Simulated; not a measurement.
## Sn: convergence and level of theory in optics

Aim: to see which settings the spectrum of Sn depends on, and what each costs. The cell comes from an older database entry, whose edges can differ from later determinations, mostly by under a per cent.

Method: DFT, PBE, plane-wave PAW, default files, scalar-relativistic, independent-particle optical response without local fields.

The database entry behind the starting cell differs from later determinations by our own check (about 0.15 % long, nanocrystals), so it need not match the best structure at ambient conditions.

### Step 1. Set-up

The structure is tetragonal, space group I4_1/amd (No. 141). The conventional cell has a = 5.839 Å, b = 5.839 Å, c = 3.188 Å, α = 90.00°, β = 90.00°, γ = 90.00°. Sn has 6 Sn at 3.03 to 3.19 Å nearest.

### Step 2. Spectrum

With the density converged, the vertical transitions are summed over the zone.

input.yaml reads:

```yaml
crystal:
  lattice:
    - [-2.919644075, 2.919644075, 1.5938]
    - [2.919644075, -2.919644075, 1.5938]
    - [2.919644075, 2.919644075, -1.5938]
  atoms:
    - { symbol: Sn, position: [0.75, 0.25, 0.5] }
    - { symbol: Sn, position: [0.0, 0.0, 0.0] }
kpoints:
  mp_grid: { grid: [10, 10, 10] }
scf:
  occupations: { method: fermi_dirac, width: 0.05 }
hamiltonian:
  xc: pbe
  pseudopotentials: { kind: paw }
output:
  optics:
    e_range: [0, 20]
    de: 0.05
    sigma: 0.15
    drude_damping: 0.03
    nscf_kmesh: { grid: [12, 12, 12] }
    bands: { spectra_wanted_up_to: 20 }
```

Started as:

```
dft run input.yaml --threads 4 --pin off --max-ram 8192MiB --backend cpu --events-out ev --progress --plain --runs-dir out
```

Numbers of over 12 decimals in the logs are rounded to 6 here.

The program printed:

```text
[...]
Crystal: 2 atoms, lattice volume = 54.344 Å³
Basis set: ecut = 420 eV, 1093 PW (Γ)
Bands: 18, of which v1, the nominal top of the filled ones, is band 14 counted from 1 (13 counted from 0)
[...]
Space group: I41/amd (ITA 141), of the structure as read, at distance tolerance 3.8e-5 Å
k-points: 102 of 1000
[...]
SCF 1 converged in 9 iterations: F = -12048.327558 eV  dr2 = 3.21e-13
[...]
SCF converged after 9 iterations
Free energy (F): -12048.327558 eV
[...]
Fermi energy:    10.755557 eV
[...]
(head of the table of spectra)
# intraband_term = drude
# n_periodic_directions = 3
# eps1_interband_at_0(xx yy zz xy xz yz) = 101.050047 101.050047 73.206826 0.000000 -0.000000 -0.000000
# eps1_interband_at_0_completed(xx yy zz) = 101.129142 101.129142 73.287151
# k_sum = mesh_cells
# eps2_relative_error = 0.0039
# drude_weight_relative_error = 0.0219
# eps1_interband_at_0_relative_error = 0.0043
# f_sum_interband_n_eff(xx yy zz) = 17.464366 17.464366 17.928439
# f_sum_interband_n_eff_momentum_only(xx yy zz) = 7.094584 7.094584 7.663743
# fermi_ev = 10.718848
# fermi_mp_grid = 12 12 12
# fermi_mp_shift = 0 0 0
# occupation_method = fermi_dirac
# smearing_width_ev = 5e-2
# drude_damping_ev = 3e-2
# drude_plasma_energy_squared_ev2(xx yy zz xy xz yz) = 87.249859 87.249859 71.851354 0.000000 -0.000000 0.000000
# drude_plasma_energy_ev(xx yy zz) = 9.340763 9.340763 8.476518
# f_sum_intraband_n_eff(xx yy zz) = 3.438775 3.438775 2.831874
# f_sum_n_eff(xx yy zz) = 20.903141 20.903141 20.760314 of n_electrons = 28.000000
```

It took 29 s on 4 threads of Intel Xeon Platinum 8488C (Sapphire Rapids), shared host; peak memory 1.6 GiB; 1.9 min of CPU time.

Numbers from this step:

* main peak of the optical conductivity above 1 eV, first axis: 1.137 eV
* centre of weight of the strongest loss peak in the window: 13.39 eV
* Drude plasma energy, first axis: 9.341 eV
* bands summed: 46
* spectra valid up to: 29.43 eV
* program's estimate of the k-sum error in Im epsilon: 0.39 %
* electrons in the f-sum: 20.90

The Im ε has structure finer than the step of the table below, so its rows give means over 0.5 eV, whole bins alone (the curve runs from 0.3 to 20 eV). Peaks (eV: height): E ∥ x or y 1.10: 87.8; E ∥ z 1.00: 82.4.

Table of Im ε by photon energy; means over each step:

```tsv
photon energy (eV)	E ∥ x or y	E ∥ z
1.0	73.7	69.2
1.5	42.6	49.8
2.0	15.5	27.7
2.5	6.41	13.2
3.0	4.34	11.0
3.5	7.32	12.0
4.0	5.70	5.86
4.5	5.36	3.90
5.0	4.42	2.69
5.5	2.90	1.93
6.0	1.96	1.37
6.5	1.41	1.01
7.0	1.06	0.807
7.5	0.852	0.690
8.0	0.724	0.610
8.5	0.661	0.558
9.0	0.602	0.503
9.5	0.533	0.465
10.0	0.464	0.419
10.5	0.384	0.383
11.0	0.302	0.354
11.5	0.258	0.319
12.0	0.226	0.283
12.5	0.198	0.241
13.0	0.185	0.206
13.5	0.162	0.172
14.0	0.147	0.141
14.5	0.122	0.117
15.0	0.101	0.0972
15.5	0.0864	0.0840
16.0	0.0762	0.0727
16.5	0.0720	0.0653
17.0	0.0733	0.0597
17.5	0.0606	0.0549
18.0	0.0554	0.0511
18.5	0.0569	0.0508
19.0	0.0486	0.0495
19.5	0.0475	0.0501
```

### Step 3. Functional LDA

Another local or semilocal functional on the same cell shows how much of the result is the choice of functional.

This step: DFT, LDA, plane-wave PAW, default files, scalar-relativistic, independent-particle optical response without local fields.

Edit input.yaml of step 2 so:

```diff
@@ -13,3 +13,3 @@
 hamiltonian:
-  xc: pbe
+  xc: lda
   pseudopotentials: { kind: paw }
```

The program printed:

```text
[...]
Crystal: 2 atoms, lattice volume = 54.344 Å³
Basis set: ecut = 420 eV, 1093 PW (Γ)
Bands: 18, of which v1, the nominal top of the filled ones, is band 14 counted from 1 (13 counted from 0)
[...]
k-points: 102 of 1000
[...]
SCF 1 converged in 9 iterations: F = -11759.057297 eV  dr2 = 3.47e-12
[...]
SCF converged after 9 iterations
Free energy (F): -11759.057297 eV
[...]
Fermi energy:    10.392481 eV
[...]
(head of the table of spectra)
# intraband_term = drude
# n_periodic_directions = 3
[...]
# eps1_interband_at_0_completed(xx yy zz) = 105.352298 105.352298 73.206804
# k_sum = mesh_cells
# eps2_relative_error = 0.0040
# drude_weight_relative_error = 0.0157
# eps1_interband_at_0_relative_error = 0.0047
# f_sum_interband_n_eff(xx yy zz) = 17.638307 17.638307 18.146543
# f_sum_interband_n_eff_momentum_only(xx yy zz) = 7.135581 7.135581 7.750385
# fermi_ev = 10.356085
# fermi_mp_grid = 12 12 12
# fermi_mp_shift = 0 0 0
# occupation_method = fermi_dirac
# smearing_width_ev = 5e-2
# drude_damping_ev = 3e-2
[...]
# drude_plasma_energy_ev(xx yy zz) = 9.360698 9.360698 8.409962
# f_sum_intraband_n_eff(xx yy zz) = 3.453469 3.453469 2.787579
# f_sum_n_eff(xx yy zz) = 21.091776 21.091776 20.934122 of n_electrons = 28.000000
```

Wall time 29 s (4 threads); peak memory 1.6 GiB.

Numbers from this step:

```
main peak of the optical conductivity above 1 eV, first axis : 1.090 eV
Drude plasma energy, first axis                              : 9.361 eV
spectra valid up to                                          : 29.48 eV
program's estimate of the k-sum error in Im epsilon          : 0.4 %
electrons in the f-sum                                       : 21.09
```

The Im ε, E ∥ x or y has structure finer than the step of the table below, so its rows give means over 0.5 eV, whole bins alone (the curve runs from 0.3 to 20 eV). Peaks (eV: height): base run 1.10: 87.8; functional LDA 1.05: 91.3.

The runs together, line E ∥ x or y. The Im ε, E ∥ x or y by photon energy; means over each step:

```tsv
photon energy (eV)	base run	functional LDA
1.0	73.7	76.8
1.5	42.6	39.4
2.0	15.5	14.3
2.5	6.41	5.98
3.0	4.34	3.77
3.5	7.32	6.74
4.0	5.70	5.80
4.5	5.36	4.99
5.0	4.42	4.72
5.5	2.90	3.14
6.0	1.96	2.07
6.5	1.41	1.47
7.0	1.06	1.08
7.5	0.852	0.881
8.0	0.724	0.754
8.5	0.661	0.696
9.0	0.602	0.637
9.5	0.533	0.566
10.0	0.464	0.498
10.5	0.384	0.414
11.0	0.302	0.327
11.5	0.258	0.274
12.0	0.226	0.241
12.5	0.198	0.210
13.0	0.185	0.196
13.5	0.162	0.173
14.0	0.147	0.156
14.5	0.122	0.131
15.0	0.101	0.108
15.5	0.0864	0.0925
16.0	0.0762	0.0810
16.5	0.0720	0.0759
17.0	0.0733	0.0767
17.5	0.0606	0.0630
18.0	0.0554	0.0582
18.5	0.0569	0.0600
19.0	0.0486	0.0510
19.5	0.0475	0.0496
```

The conductivity's main peak above 1 eV goes from 1.14 to 1.09 eV, the Drude plasma energy along the first axis goes from 9.34 to 9.36 eV and the centre of weight of the strongest loss peak stays at 13.4 eV, at about the same cost.

### Step 4. Functional r2SCAN

r2SCAN is a meta-GGA; through the kinetic-energy density it tends to open gaps somewhat over a GGA.

This step: DFT, r2SCAN, plane-wave PAW, default files, scalar-relativistic, independent-particle optical response without local fields.

Edit input.yaml of step 3 so:

```diff
@@ -13,3 +13,3 @@
 hamiltonian:
-  xc: lda
+  xc: r2scan
   pseudopotentials: { kind: paw }
```

The program printed:

```text
[...]
Crystal: 2 atoms, lattice volume = 54.344 Å³
Basis set: ecut = 500 eV, 1365 PW (Γ), exchange–correlation on 144×144×144 points (64 copies of the dense FFT grid, shifted against one another)
Bands: 18, of which v1, the nominal top of the filled ones, is band 14 counted from 1 (13 counted from 0)
[...]
k-points: 102 of 1000
[...]
SCF 1 converged in 9 iterations: F = -12077.033008 eV  dr2 = 3.74e-12
[...]
SCF converged after 9 iterations
Free energy (F): -12077.033008 eV
[...]
Fermi energy:    10.696647 eV
[...]
(head of the table of spectra)
# intraband_term = drude
# n_periodic_directions = 3
[...]
# eps1_interband_at_0_completed(xx yy zz) = 80.218452 80.218452 60.257440
# k_sum = mesh_cells
# eps2_relative_error = 0.0033
# drude_weight_relative_error = 0.0053
# eps1_interband_at_0_relative_error = 0.0037
# f_sum_interband_n_eff(xx yy zz) = 18.702824 18.702824 19.057991
# f_sum_interband_n_eff_momentum_only(xx yy zz) = 6.941111 6.941111 7.388373
# fermi_ev = 10.652370
# fermi_mp_grid = 12 12 12
# fermi_mp_shift = 0 0 0
# occupation_method = fermi_dirac
# smearing_width_ev = 5e-2
# drude_damping_ev = 3e-2
[...]
# drude_plasma_energy_ev(xx yy zz) = 9.338415 9.338415 8.585010
# f_sum_intraband_n_eff(xx yy zz) = 3.437046 3.437046 2.904830
# f_sum_n_eff(xx yy zz) = 22.139870 22.139870 21.962821 of n_electrons = 28.000000
```

Wall time 45 s (4 threads); peak memory 2 GiB; 2.9 min of CPU time.

This step gave:

- main peak of the optical conductivity above 1 eV, first axis: 1.387 eV
- centre of weight of the strongest loss peak in the window: 13.84 eV
- Drude plasma energy, first axis: 9.338 eV
- spectra valid up to: 31.08 eV
- program's estimate of the k-sum error in Im epsilon: 0.33 %
- electrons in the f-sum: 22.14

The Im ε, E ∥ x or y has structure finer than the step of the table below, so its rows give means over 0.5 eV, whole bins alone (the curve runs from 0.3 to 20 eV). Peaks (eV: height): base run 1.10: 87.8; functional r2SCAN 1.35: 68.9.

The runs together, line E ∥ x or y. Table of Im ε, E ∥ x or y by photon energy; means over each step:

```tsv
photon energy (eV)	base run	functional r2SCAN
1.0	73.7	43.6
1.5	42.6	54.4
2.0	15.5	24.9
2.5	6.41	10.2
3.0	4.34	5.12
3.5	7.32	4.98
4.0	5.70	6.27
4.5	5.36	4.93
5.0	4.42	4.78
5.5	2.90	3.82
6.0	1.96	2.66
6.5	1.41	1.84
7.0	1.06	1.36
7.5	0.852	1.04
8.0	0.724	0.849
8.5	0.661	0.725
9.0	0.602	0.670
9.5	0.533	0.618
10.0	0.464	0.556
10.5	0.384	0.471
11.0	0.302	0.404
11.5	0.258	0.325
12.0	0.226	0.270
12.5	0.198	0.240
13.0	0.185	0.209
13.5	0.162	0.189
14.0	0.147	0.175
14.5	0.122	0.153
15.0	0.101	0.139
15.5	0.0864	0.117
16.0	0.0762	0.0977
16.5	0.0720	0.0837
17.0	0.0733	0.0756
17.5	0.0606	0.0734
18.0	0.0554	0.0730
18.5	0.0569	0.0584
19.0	0.0486	0.0569
19.5	0.0475	0.0573
```

The conductivity's main peak above 1 eV goes from 1.14 to 1.39 eV, the Drude plasma energy along the first axis stays at 9.34 eV and the centre of weight of the strongest loss peak goes from 13.4 to 13.8 eV, at 1.5 times the base run's time.

### Step 5. Spin-orbit coupling

Spin-orbit coupling splits p, d and f bands, most on heavy atoms, and doubles the states to solve for.

This step: DFT, PBE, plane-wave PAW, default files, with spin-orbit coupling, independent-particle optical response without local fields.

Edit input.yaml of step 4 so:

```diff
@@ -13,4 +13,7 @@
 hamiltonian:
-  xc: r2scan
-  pseudopotentials: { kind: paw }
+  xc: pbe
+  pseudopotentials: { kind: paw_fr }
+magnetization:
+  noncollinear: true
+  spin_orbit: true
 output:
```

The program printed:

```text
[...]
Crystal: 2 atoms, lattice volume = 54.344 Å³
Basis set: ecut = 420 eV, 1093 PW (Γ)
Bands: 36, of which v1, the nominal top of the filled ones, is band 28 counted from 1 (27 counted from 0)
[...]
k-points: 102 of 1000
[...]
SCF 1 converged in 10 iterations: F = -12052.628085 eV  dr2 = 4.46e-13
[...]
SCF converged after 10 iterations
Magnetization: |M| = 0.0000 μB,  M = (+0.0000, +0.0000, +0.0000) μB
[...]
Free energy (F): -12052.628085 eV
[...]
Fermi energy:    10.744394 eV
[...]
(head of the table of spectra)
# intraband_term = drude
# n_periodic_directions = 3
[...]
# eps1_interband_at_0_completed(xx yy zz) = 91.764233 91.764233 63.824369
# k_sum = mesh_cells
# eps2_relative_error = 0.0021
# drude_weight_relative_error = 0.0068
# eps1_interband_at_0_relative_error = 0.0037
# f_sum_interband_n_eff(xx yy zz) = 17.302761 17.302761 17.820177
# f_sum_interband_n_eff_momentum_only(xx yy zz) = 7.188289 7.188289 7.717162
# fermi_ev = 10.710492
# fermi_mp_grid = 12 12 12
# fermi_mp_shift = 0 0 0
# occupation_method = fermi_dirac
# smearing_width_ev = 5e-2
# drude_damping_ev = 3e-2
[...]
# drude_plasma_energy_ev(xx yy zz) = 9.150066 9.150066 8.311808
# f_sum_intraband_n_eff(xx yy zz) = 3.299799 3.299799 2.722890
# f_sum_n_eff(xx yy zz) = 20.602560 20.602560 20.543066 of n_electrons = 28.000000
```

It took 6.9 min on 4 threads; peak memory 3.8 GiB; 27 min of CPU time.

Read-outs, printed or worked out from the files:

* main peak of the optical conductivity above 1 eV, first axis: 1.186 eV
* centre of weight of the strongest loss peak in the window: 13.39 eV
* Drude plasma energy, first axis: 9.150 eV
* bands summed: 91
* spectra valid up to: 29.43 eV
* program's estimate of the k-sum error in Im epsilon: 0.21 %
* electrons in the f-sum: 20.60

The Im ε, E ∥ x or y has structure finer than the step of the table below, so its rows give means over 1 eV, whole bins alone (the curve runs from 0.3 to 20 eV). Peaks (eV: height): base run 1.1: 87.8; spin-orbit coupling 1.1: 83.6.

The runs together, line E ∥ x or y. Table of Im ε, E ∥ x or y by photon energy; means over each step:

```tsv
photon energy (eV)	base run	spin-orbit coupling
1	61.7	61.2
2	17.6	19.2
3	5.22	5.79
4	6.10	5.79
5	4.36	4.34
6	2.01	2.08
7	1.08	1.11
8	0.735	0.753
9	0.599	0.611
10	0.463	0.470
11	0.308	0.315
12	0.226	0.231
13	0.182	0.186
14	0.145	0.148
15	0.102	0.105
16	0.0769	0.0792
17	0.0711	0.0724
18	0.0566	0.0585
19	0.0498	0.0514
```

The conductivity's main peak above 1 eV goes from 1.14 to 1.19 eV, the Drude plasma energy along the first axis goes from 9.34 to 9.15 eV and the centre of weight of the strongest loss peak stays at 13.4 eV, at 14 times the base run's time.

### Step 6. Cost and result

Times are for 4 threads of Intel Xeon Platinum 8488C (Sapphire Rapids), shared host. Results by setting:

```tsv
no.	run	main peak of the optical conductivity above 1 eV, first axis (eV)	Drude plasma energy, first axis (eV)	centre of weight of the strongest loss peak in the window (eV)	time	memory (GiB)
1	spectrum	1.137	9.341	13.39	29 s	1.6
2	functional LDA	1.090	9.361	13.39	29 s	1.6
3	functional r2SCAN	1.387	9.338	13.84	45 s	2.0
4	spin-orbit coupling	1.186	9.150	13.39	6.9 min	3.8
```

### Step 7. Results

```json
{
  "main peak of the optical conductivity above 1 eV, first axis": "1.14 eV",
  "Drude plasma energy, first axis": "9.34 eV",
  "centre of weight of the strongest loss peak in the window, first axis": "13.4 eV"
}
```

**Reading.** The Drude plasma energy along the first axis moves most in “spin-orbit coupling” (-2 %). It changes by under 1 % in “functional LDA” and “functional r2SCAN”. Along x the bare Drude plasma energy is 9.3 eV; Re ε first rises through zero at 13.32 eV, higher, since interband strength adds to the carriers'. In the base run ε includes the program's bounded estimate of what the bands above those summed add. The carriers' damping of 0.03 eV is typed, not computed; at 0.8 eV the carriers give 10 % of Im ε along the first axis; the rest comes from the sum over bands, which at low energy also holds close bands and the noise of the mesh. Spin-orbit coupling is left out of the base run although heavy atoms are present. The Fermi-Dirac width of 0.05 eV acts as an electron temperature of 580 K in the carriers' term.

[Logs are printed without paths, hosts, clocks, repeated set-up lines and the standing remarks that a program may print on its own settings, such as how far it seeks lower states.]

[Hosts, paths, dates, database ids (printed as entryN), source tags and the programs' standing remarks are cut or masked in the printed files.]
